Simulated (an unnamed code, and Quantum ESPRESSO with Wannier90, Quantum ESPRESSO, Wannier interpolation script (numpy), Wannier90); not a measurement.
# Do two codes agree on the Hall response of MnPd?

Aim: run one cell of MnPd through two programs and see how far the Hall conductivities agree.

Program: unnamed code, and Quantum ESPRESSO with Wannier90. Level of theory: PBE, plane waves, spinors with spin–orbit coupling; Wannier interpolation. Results are calculated unless marked as measured.

In doubt: a PseudoDojo file used here is known to give poor structures and forces (steps 5, 6, 7), which bears on pressures, cells, forces and phonons.

**1. Set-up**

Symmetry: P4/mmm, No. 123, tetragonal system. Conventional cell: a = 2.877 Å, b = 2.877 Å, c = 3.585 Å, α = 90.00°, β = 90.00°, γ = 90.00°. Mn has 8 Pd at 2.71 Å and 4 Mn at 2.88 Å nearest. Nearest to Pd lie 8 Mn at 2.71 Å and 4 Pd at 2.88 Å. Farther neighbours are not listed.

Coordinates:

```cif
data_structure
_symmetry_space_group_name_H-M 'P 1'
_symmetry_Int_Tables_number 1
_cell_length_a 2.8770
_cell_length_b 2.8770
_cell_length_c 3.5850
_cell_angle_alpha 90.000
_cell_angle_beta 90.000
_cell_angle_gamma 90.000
_cell_volume 29.67
loop_
_atom_site_label
_atom_site_type_symbol
_atom_site_fract_x
_atom_site_fract_y
_atom_site_fract_z
_atom_site_occupancy
Mn1 Mn 0.00000 0.00000 0.00000 1
Pd2 Pd 0.50000 0.50000 0.50000 1
```

The cell is taken from the Crystallography Open Database. 

**2. The state with spin–orbit coupling, the unnamed code**

Anomalous and spin Hall currents need spin–orbit coupling here, so the states are spinors from the start. The run fixes the density and the energy scale for the windows of the Wannier step. With the coupling on, the direction of the moments lowers the symmetry and decides which components may be finite. A path through the zone is solved too, as a test for the model.

Starting order: parallel moments, majority spin along (0.00, 0.00, 1.00).

Input file input.yaml:

```yaml
crystal:
  lattice:
    - [2.877, 0.0, 0.0]
    - [0.0, 2.877, 0.0]
    - [0.0, 0.0, 3.585]
  atoms:
    - { symbol: Mn, position: [0.0, 0.0, 0.0], spin: 3.5, spin_axis: [0.0, 0.0, 1.0] }
    - { symbol: Pd, position: [0.5, 0.5, 0.5] }
kpoints:
  mp_grid: { grid: [7, 7, 6] }
  band_path:
    path:
      - [0.0, 0.0, 0.0]
      - [0.0, 0.5, 0.0]
      - [0.5, 0.5, 0.0]
      - [0.0, 0.0, 0.0]
      - [0.0, 0.0, 0.5]
      - [0.0, 0.5, 0.5]
    npoints: 15
scf:
  occupations: { method: fermi_dirac, width: 0.05 }
  n_extra_bands: 21
  max_iter: 120
hamiltonian:
  xc: pbe
  pseudopotentials: { kind: nc_fr }
magnetization:
  noncollinear: true
  spin_orbit: true
basis:
  ecutwfc: 1040.0
output:
  write_bands: true
  eigenvalues: true
checkpoint:
  write: ck
```

Launch:

```console
dft run input.yaml --threads 2 --pin off --max-ram 6144MiB --backend cpu --events-out ev --progress --plain --runs-dir out
```

Numbers of over 12 decimals in the logs are rounded to 6 here.

Log:

```text
Warning: basis.ecutwfc = 1040 eV is below the records' recommended 1306.14654 eV, and the density's cutoff is lower with it unless basis.ecutrho_ratio is high enough to keep the records' density cutoff: compare with a run at a higher cutoff
scf.n_extra_bands = 21 over 33 filled bands (N_el = 33.0): the run solves 54 bands
Engine: dft, aarch64-unknown-linux-gnu
Pseudopotentials: kind: nc_fr
[...]
k-point 0: bands = [... 29 lower, 15.9380, 16.5467, 16.7382, 16.8833, 18.1332, 19.0279, 19.9840, 20.0112, ... 17 higher]
  k-point 1: bands = [... 29 lower, 15.9658, 16.4463, 16.4487, 16.5963, 17.9645, 18.6808, 19.5935, 19.7502, ... 17 higher]
  k-point 2: bands = [... 29 lower, 15.7960, 15.8791, 16.0922, 16.1827, 17.0915, 17.1026, 17.6145, 19.2412, ... 17 higher]
  k-point 39: bands = [... 29 lower, 16.2574, 16.3920, 16.4672, 16.8062, 17.7015, 19.7919, 20.3980, 22.6826, ... 17 higher]
[key lines of the parts left out:]
SCF converged after 13 iterations
Magnetization: |M| = 4.3896 μB,  M = (-0.0000, -0.0000, +4.3896) μB
Free energy (F): -6650.332959 eV
Fermi energy:    17.506221 eV
```

Elapsed: 51 s, on 2 threads of Arm Neoverse V2, shared host; peak memory 0.66 GiB.

This step gave:

```yaml
fermi_energy: 17.51 eV
magnetization: 4.390 μB
```

The run ends ferromagnetic, in the typed pattern.

The cutoff lies under the one recommended for these potentials, to save time; total energies need not be converged at it.

**3. The Wannier set**

Hall sums need up to millions of k-points, far too many to solve directly. Wannier functions carry the Hamiltonian from a coarse mesh to any point. States in the frozen window are kept exactly on the mesh, and the wide outer window gives the s and p orbitals states to project on.

Trial orbitals: Mn 4s, Mn 4p, Mn 3d, Pd 5s, Pd 5p and Pd 4d (36 spinor functions). The windows are counted from the Fermi energy of the run before: outer to 41.2 eV above it, frozen to 3.0 eV.

input.yaml, the sections that differ from step 2:

```yaml
kpoints:
  mp_grid: { grid: [7, 7, 6] }
checkpoint:
  read: ck
  post_process_only: true
output:
  wannier:
    kmesh: [5, 5, 4]
    projections:
      - { species: Mn, l: s, shell: 4 }
      - { species: Mn, l: p, shell: 4 }
      - { species: Mn, l: d, shell: 3 }
      - { species: Pd, l: s, shell: 5 }
      - { species: Pd, l: p, shell: 5 }
      - { species: Pd, l: d, shell: 4 }
    seedname: w
    disentanglement:
      window: [9.36, 58.71]
      frozen_window: [9.36, 20.51]
      conv_tol: 1.0e-07
      mix: 1.0
    minimise: true
    conv_tol: 1.0e-05
    max_iter: 1500
    write_tb: true
    ahc: { kmesh: [15, 15, 12], sigma_tolerance_s_per_cm: 25.0 }
# crystal, scf, hamiltonian, magnetization, basis: as in step 2
```

Log:

```text
[...]
Mn: the file doesn't list 4p, so it is added from the neutral free atom
Pd: the file doesn't list 5s, so it is added from the neutral free atom
Pd: the file doesn't list 5p, so it is added from the neutral free atom
[...]
Crystal: 2 atoms, lattice volume = 29.674 Å³
Basis set: ecut = 1040 eV, 2291 PW (Γ)
Bands: 54, of which v1, the nominal top of the filled ones, is band 33 counted from 1 (32 counted from 0)
[...]
WARN: <dir> 2712 periodic images of 2600 elements of H(R) lie 4.88e-4 to 1.95e-3 Å beyond their element's nearest image, near the 9.77e-4 Å window within which an element is shared among its images; whether they share it moves the interpolated H(k) by 3.9e-2 eV (Frobenius norm, root mean square over the Brillouin zone); at the model's own mesh points H(k) does not change
[key lines of the parts left out:]
Magnetization: |M| = 4.3896 μB,  M = (-0.0000, +0.0000, +4.3896) μB
Free energy (F): -6650.332959 eV
Fermi energy:    17.506221 eV
```

Wall time 2.4 min (2 threads); peak memory 1.4 GiB; 4.8 min of CPU time.

Read from the output:

```yaml
gauge_invariant_spread: 24.88 Å²
total_spread: 31.16 Å²
line_searches_of_the_spread: 55
subspace_iterations: 95
mean_miss_of_frozen_states_between_mesh_points: 0.004667 eV
```

The run warns that some states missed the solver's threshold; the test on the path below shows whether that reached the model.

**4. Berry-phase sums**

Now the model is summed over the zone. Several meshes show the convergence; the finer ones use the symmetry of the state to skip equivalent points.

A script picks the subspace from the projections, lowers the spread by a short descent, and takes spin and orbital operators from the orthonormalised projections. Pairs of states closer than 0.02 eV are damped in the spin and orbital sums (the key broadening serves the optics alone). Meshes are rounded to multiples of the Wannier mesh, and the results are averaged over the point group, which imposes its zeros and equalities. The tops of the windows are set anew from the energies on the Wannier mesh. Vectors are given as (σ_yz, σ_zx, σ_xy). The axis is that of the majority spin, which the programs print as a positive magnetization (up less down electrons); the magnetic moment of electrons points against their spin, so papers that count along it give the other sign.

Input file berry.in:

```
seed = w
model = projections
fermi_energy = 17.50622
temperature = 100
threads = 2
electrons = 17
moments = 0.000 0.000 3.690  -0.000 0.000 0.365
meshes = 20 20 16  40 40 32  60 60 48
reduce_mesh = true
outer_window = 9.36 57.70
frozen_window = 9.36 20.51
subspace_iterations = 15
spread_steps = 150
start = atomic
broadening = 0.2
plane = -0.5 -0.0 -0.5  1 0 0  0 0 1
plane_points = 61
node_window = 0.2
node_mesh = 14
tight_binding_limit = true
bands_file = bands.tsv
path = 0 0 0  0 0.5 0  0.5 0.5 0  0 0 0  0 0 0.5  0 0.5 0.5
check_window = 1.5
```

Launch:

```console
python berry.py berry.in
```

Log:

```text
Wannier interpolation of Berry-phase quantities

 bands 86, functions 36, k-points 100 (5 5 4), neighbours 6
 states in the outer window: 59 to 69; frozen: 20 to 24
 subspace: Omega_I = 25.4201 A^2 after 15 iterations; least singular value of the projections 4.83e-02; spread descent 45 steps; share on the trial orbitals 0.9896
 total spread 41.3508 A^2
   n      centre (A)                     spread (A^2)
   1    0.0000    0.0000    0.0000     1.4592
   2    0.0000    0.0000    0.0000     1.4837
   3    0.0000    0.0000    0.0000     1.7762
   4    0.0000    0.0000    0.0000     1.9162
   5    0.0000    0.0000    0.0000     1.7094
   6    0.0000    0.0000    0.0000     1.8589
[...]
sums are averaged over 16 operations of the point group (8 with time reversal)
 Fermi level of the model for 17 electrons at 100 K: 17.5039 eV (-2 meV from the typed one)

 bands on the path within 1.5 eV of the Fermi level: miss against the run's own, r.m.s. 17.1 meV, largest 147 meV (857 levels)
 model ready after 14 s

 anomalous Hall conductivity at the Fermi level (S/cm)
   mesh            T = 0: yz          zx          xy    |  T: yz          zx          xy       seconds   points summed
   20   20   16          0.0         0.0      -486.3  |         0.0         0.0      -451.7       8.0      6400
   40   40   32          0.0         0.0      -333.6  |         0.0         0.0      -309.3      11.5      7500
   60   60   48          0.0         0.0      -337.5  |         0.0         0.0      -295.5      24.0     19600
 mesh 20 20 16: spin Hall z:xy x:yz y:zx      30.5      65.2    -161.6; orbital     494.8     229.8    1249.8; Nernst   0.000   0.000  -0.545
 mesh 40 40 32: spin Hall z:xy x:yz y:zx      13.1     242.4     -15.0; orbital     608.9     518.8    1416.5; Nernst   0.000   0.000   0.353
 mesh 60 60 48: spin Hall z:xy x:yz y:zx      -1.6     271.1     -32.1; orbital     604.6     362.2    1333.6; Nernst   0.000   0.000  -0.870
 without the off-diagonal position elements, mesh 40 40 32, at T:         0.0         0.0      -306.7
 largest part removed by the averaging on the shifted mesh 20 20 16 (noise of model and mesh): ahc 24, shc 144, ohc 281

 at the Fermi level, T = 100 K: states below 17.003, density of states 0.839 /eV a cell
 anomalous Nernst conductivity yz zx xy (A/(m K)):     0.000     0.000    -0.870
 plasma energies xx yy zz (eV):    5.483    5.483    7.330
 spin moment of the model (muB):    0.000    0.000    4.389
 orbital moment about the atoms (muB):   0.0000   0.0000   0.0462
 spin Hall conductivity ((hbar/e) S/cm); rows current, columns field
   x         0.0        0.0        0.0
             0.0        0.0      271.1
             0.0       32.1        0.0
   y         0.0        0.0     -271.1
             0.0        0.0        0.0
           -32.1        0.0        0.0
   z         0.0       -1.6        0.0
             1.6        0.0        0.0
             0.0        0.0        0.0
 orbital (atom-centred) Hall conductivity ((hbar/e) S/cm); rows current, columns field
   x         0.0        0.0        0.0
             0.0        0.0      362.2
             0.0    -1333.6        0.0
   y         0.0        0.0     -362.2
             0.0        0.0        0.0
          1333.6        0.0        0.0
   z         0.0      604.6        0.0
          -604.6        0.0        0.0
             0.0        0.0        0.0
[...]
curvature map on 61 x 61 points: largest |Omega| x y z (A^2)       23.0        0.0      430.4

 touching points of neighbouring bands within 0.2 eV: 15 found (5 s; the search isn't exhaustive)
    k (fractional)              lower band  E-EF (eV)  Chern number
   0.4448  -0.3569   0.0000       16       0.008 line or unresolved
  -0.3569   0.4448   0.0000       16       0.008 line or unresolved
  -0.5000  -0.5000  -0.3397       17      -0.120       +1
  -0.5000  -0.1911   0.3939       16      -0.182 line or unresolved
  -0.1911  -0.5000   0.3939       16      -0.182 line or unresolved
   0.5000   0.1911  -0.3939       16      -0.182 line or unresolved
   0.1911   0.5000  -0.3939       16      -0.182 line or unresolved
  -0.1911  -0.5000  -0.3939       16      -0.182 line or unresolved
  -0.5000  -0.1911  -0.3939       16      -0.182 line or unresolved
  -0.5000   0.0000   0.4164       17      -0.045       +1
   0.0000  -0.5000   0.4164       17      -0.045       +1
   0.1911   0.5000   0.3939       16      -0.182 line or unresolved
   0.5000   0.1911   0.3939       16      -0.182 line or unresolved
   0.5000   0.0000  -0.4164       17      -0.045       -1
   0.0000   0.5000  -0.4164       17      -0.045       -1

 done after 74 s
```

Elapsed: 74 s, on 2 threads; peak memory 0.43 GiB.

The model follows the run's bands within 1.5 eV of the Fermi energy to 17 meV r.m.s. and 147 meV at worst, inside the 50 and 400 meV that were set as limits.

On the meshes from coarse to fine the Hall conductivity along the spin axis at 100 K reads -452, -309 and -295 S/cm. The last step changes it by about 5 %.

On the meshes from coarse to fine the spin Hall component z:xy at 100 K reads 30, 13 and -2 (hbar/e) S/cm. The value is small, and the last step changes it by about 15.

T = 100 K, mesh [60, 60, 48]. Anomalous Hall conductivity, xy against shift of the Fermi energy, zero at the neutral filling:

```csv
shift of the Fermi energy (eV),"anomalous Hall conductivity, xy (S/cm)"
-1.50,-1077
-1.40,-667
-1.30,-2982
-1.20,-2400
-1.10,-1504
-1.00,-1429
-0.90,-1077
-0.80,-722
-0.65,-206
-0.55,-269
-0.45,-250
-0.35,-342
-0.25,-261
-0.15,-354
-0.05,-824
0.00,-296
0.05,-118
0.15,-297
0.25,-132
0.35,-397
0.45,-449
0.55,-593
0.65,-687
0.80,256
0.90,210
1.00,-302
1.10,-562
1.20,-135
1.30,-154
1.40,-452
1.50,-261
```

T = 100 K, mesh [60, 60, 48]. Spin Hall conductivity, z:xy against shift of the Fermi energy, zero at the neutral filling:

```csv
shift of the Fermi energy (eV),"spin Hall conductivity, z:xy ((hbar/e) S/cm)"
-1.50,578
-1.40,809
-1.35,1013
-1.25,1026
-1.20,861
-1.10,819
-1.00,949
-0.95,899
-0.85,728
-0.75,431
-0.70,349
-0.60,248
-0.55,224
-0.45,155
-0.35,71.5
-0.30,70.8
-0.20,48.4
-0.10,22.2
-0.05,5.4
0.00,-1.6
0.05,-31.1
0.10,10.6
0.20,-23.3
0.30,-24.1
0.35,4.2
0.45,48.2
0.55,-3.1
0.60,13.6
0.70,-111
0.75,52.2
0.85,498
0.95,192
1.00,66.3
1.10,93.3
1.20,-8.2
1.25,-3.1
1.35,22.8
1.40,119
1.50,18.3
```

**5. The state with spin–orbit coupling, Quantum ESPRESSO**

The second program starts from the same cell and the same pattern of moments (typed as fractions of the valence charge, somewhat larger).

Starting order: parallel moments, majority spin along (0.00, 0.00, 1.00).

Input file scf.in:

```
&control
  calculation = 'scf', prefix = 'w', outdir = './tmp', pseudo_dir = './pseudo'
/
&system
  ibrav = 0, nat = 2, ntyp = 2
  ecutwfc = 82
  occupations = 'smearing', smearing = 'fd', degauss = 0.003675
  nbnd = 55
  noncolin = .true., lspinorb = .true.
  starting_magnetization(1) = 0.350, angle1(1) = 0.0000, angle2(1) = 0.0000
/
&electrons
  conv_thr = 1e-09, mixing_beta = 0.4, mixing_mode = 'plain', electron_maxstep = 100
/
CELL_PARAMETERS angstrom
 2.87700000 0.00000000 0.00000000
 0.00000000 2.87700000 0.00000000
 0.00000000 0.00000000 3.58500000
ATOMIC_SPECIES
 Mn 1.0 Mn.upf
 Pd 1.0 Pd.upf
ATOMIC_POSITIONS crystal
 Mn 0.00000000 0.00000000 0.00000000
 Pd 0.50000000 0.50000000 0.50000000
K_POINTS automatic
 7 7 6 0 0 0
```

Launch:

```console
OMP_NUM_THREADS=1 mpirun -n 2 pw.x -nk 2 -in scf.in > scf.out
```

Log:

```text
[excerpt: banner, timings and solver notes left out]
Program PWSCF v.7.5 starts
     bravais-lattice index     =            0
     lattice parameter (alat)  =       5.4367  a.u.
     unit-cell volume          =     200.2468 (a.u.)^3
     number of atoms/cell      =            2
     number of atomic types    =            2
     number of electrons       =        33.00
     number of Kohn-Sham states=           55
[...]
Called by *egterg:
     Called by h_psi:
     General routines
     Parallel routines
=------------------------------------------------------------------------------=
   JOB DONE.
=------------------------------------------------------------------------------=
=------------------------------------------------------------------------------=
   JOB DONE.
=------------------------------------------------------------------------------=
[key lines of the parts left out:]
total magnetization       =     0.00     0.00     4.39 Bohr mag/cell
!    total energy              =    -488.79728352 Ry
the Fermi energy is    17.5058 ev
convergence has been achieved in  13 iterations
```

Hardware: 2 MPI ranks.

Read from the output:

| Property | Result |
| --- | --- |
| Fermi energy | 17.51 eV |
| magnetization | 0, 0, 4.39 μB |
| absolute magnetization | 4.49 μB |

The run ends ferromagnetic, in the typed pattern.

**6. Non-self-consistent run**

This interface needs every point of a uniform mesh, without symmetry, and many empty states for the outer window.

Input file nscf.in:

```
&control
  calculation = 'nscf', prefix = 'w', outdir = './tmp', pseudo_dir = './pseudo', verbosity = 'low'
/
&system
  ibrav = 0, nat = 2, ntyp = 2
  ecutwfc = 82
  occupations = 'smearing', smearing = 'fd', degauss = 0.003675
  nbnd = 90
  noncolin = .true., lspinorb = .true.
  starting_magnetization(1) = 0.350, angle1(1) = 0.0000, angle2(1) = 0.0000
  nosym = .true., noinv = .true.
/
&electrons
  conv_thr = 1e-09, mixing_beta = 0.4, mixing_mode = 'plain', electron_maxstep = 100, diago_full_acc = .true.
/
CELL_PARAMETERS angstrom
 2.87700000 0.00000000 0.00000000
 0.00000000 2.87700000 0.00000000
 0.00000000 0.00000000 3.58500000
ATOMIC_SPECIES
 Mn 1.0 Mn.upf
 Pd 1.0 Pd.upf
ATOMIC_POSITIONS crystal
 Mn 0.00000000 0.00000000 0.00000000
 Pd 0.50000000 0.50000000 0.50000000
K_POINTS crystal
100
 0.0000000000 0.0000000000 0.0000000000 0.01000000
 0.0000000000 0.0000000000 0.2500000000 0.01000000
 0.0000000000 0.0000000000 0.5000000000 0.01000000
 ... (the rest of the uniform mesh)
```

Launch:

```console
OMP_NUM_THREADS=1 mpirun -n 2 pw.x -nk 2 -in nscf.in > nscf.out
```

Log:

```text
[excerpt: banner, timings and solver notes left out]
[banner, memory and clock lines left out]
     bravais-lattice index     =            0
     lattice parameter (alat)  =       5.4367  a.u.
     unit-cell volume          =     200.2468 (a.u.)^3
     number of atoms/cell      =            2
     number of atomic types    =            2
     number of electrons       =        33.00
     number of Kohn-Sham states=           90
     kinetic-energy cutoff     =      82.0000  Ry
     charge density cutoff     =     328.0000  Ry
[...]
new r_m :   0.3888 (alat units)  2.1136 (a.u.) for type    2
     The potential is recalculated from file :
     ./tmp/w.save/charge-density
     Starting wfcs are   38 randomized atomic wfcs +   52 random wfcs
     Band Structure Calculation
     End of band structure calculation
     Number of k-points >= 100: set verbosity='high' to print the bands.
     the Fermi energy is    17.4470 ev
     (compare with:    17.5058 eV, computed in scf)
     XML data file, pseudopotentials, collected wavefunctions
```

**7. The interface to Wannier90**

Overlaps between neighbouring points give spreads and the position operator; the spin matrices serve the spin current.

Input file pw2wan.in:

```
&inputpp
  outdir = './tmp', prefix = 'w', seedname = 'w'
  write_mmn = .true., write_amn = .true., write_spn = .true., spn_formatted = .true.
/
```

Launch:

```console
OMP_NUM_THREADS=1 mpirun -n 2 pw2wannier90.x -in pw2wan.in > pw2wannier90.out
```

Log:

```text
[excerpt: banner, timings and solver notes left out]
[banner, memory and clock lines left out]
     Reading nscf_save data
     ./tmp/w.save/
     IMPORTANT: XC functional enforced from input :
     Exchange-correlation= PBE
                           (   1   4   3   4   0   0   0)
     Any further DFT definition will be discarded
     Please, verify this is what you really want
     Reading collected, re-writing distributed wavefunctions
      Spin CASE ( non-collinear )
  Wannier mode is: standalone
  -----------------
  *** Reading nnkp
  -----------------
[...]
0.000000    0.000000    0.000000  1  1  1    1.000000
[... cut ...]
  *** Compute  A projections
  Number of local k points =      100
  AMN calculated
  ---------------
  *** Compute  M
  ---------------
  Number of local k points =      100
  MMN calculated
  ------------------
  *** Compute  Spin
  ------------------
  Number of local k points =      100
  SPIN calculated
  *** Orbital terms are not computed
  *** SHC terms are not computed
  ----------------
  *** Write bands
  ----------------
  *** Plot info is not printed
  *** Parity info is not printed
  ------------
  *** Stop pp
  ------------
     Internal routines:
     Internal routines:
```

Hardware: 2 MPI ranks.

(Continued in part 2 of 2.)

[Logs and program files are shortened in this print: banners, set-up blocks, solver, clock and traceback lines can be left out without a mark of their own.]

[Logs are printed without paths, hosts, clocks, repeated set-up lines and the standing remarks that a program may print on its own settings, such as how far it seeks lower states.]

[Hosts, paths, dates, database ids (printed as entryN), source tags and the programs' standing remarks are cut or masked in the printed files.]

[Where a cell is said to come from a database of computed structures, the database is the Materials Project.]

[Lattice constants of own cells that a recipe calls measured were typed without a cited source.]
